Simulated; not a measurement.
Records of electronic-structure calculations.

## A ladder of settings on glassy CaAl2SiO6 (120 atoms)

The cell holds 120 atoms: 24 Al, 12 Ca, 72 O and 12 Si. Cell: a = 11.248 Å, b = 11.248 Å, c = 11.248 Å, α = 90.0°, β = 90.0°, γ = 90.0°. 120 atoms (24 Al, 12 Ca, 72 O, 12 Si) placed at random at 2.9 g/cm^3, melted at 4500 K for 20 ps at fixed volume with the Morse and Coulomb pair potential with partial charges (Pedone, Malavasi, Menziani, Cormack and Segre, J. Phys. Chem. B 110, 11780 (2006)). Quenched from 4500 K to 300 K at 20 K/ps and fixed volume, held 20 ps at zero pressure.

| Quantity | Value |
| --- | --- |
| method | Kohn-Sham DFT, PBE, PAW (set soft_2), plane waves (and 5 further levels or steps) |
| program | unnamed code |
| settings of one run | cutoff 420 eV, 1×1×1 k-mesh, fixed occupations, threads 8, repeats 1×1×1 |
| cost | 9 runs, 5.4 min in all on 8 threads of Intel Xeon Platinum 8259CL at 2.50GHz (Skylake/Cascade Lake), shared host (the runs of this entry) |
| notes | One k-point samples the zone, so gaps and level spacings can miss the band edges. The highest filled and lowest empty levels differ by 3.45 eV (at Γ alone); a semilocal functional tends to put such gaps too low. In a disordered cell it changes from sample to sample, and tail or defect levels can set it. Only the Γ point is sampled, in a cell whose shortest periodic width is 11 Å. |
| free energy per atom | -694.5296 eV/atom |
| pressure | 8.868 GPa |
| r.m.s. force component | 1.249 eV/Å |
| spacing of highest filled and lowest empty level | 3.454 eV |
| wall time of the 8 DFT runs | 5.4 min |

Tightening the reference moves its forces by 0.052 % with a cutoff of 500 eV, within the tolerance. No finished run tests a denser k-mesh on its own, so convergence there is open. Of the other numerical variants, cutoff 350 eV (0.64 %) stays within 1 % of the reference. Crystal.symmetry.detect = false and hamiltonian.dispersion = "d4" (1.00 %) is in doubt, since the dispersion model switches parameters near this geometry. Among the changes of functional, dispersion, potentials or spin set against this reference that can be judged, functional HSE06 moves the forces most, by 152 meV/Å r.m.s. (12 %). Left aside here: crystal.symmetry.detect = false and hamiltonian.dispersion = "d4" (12 meV/Å).

[Hosts, paths, dates, database ids (printed as entryN), source tags and the programs' standing remarks are cut or masked in the printed files.]
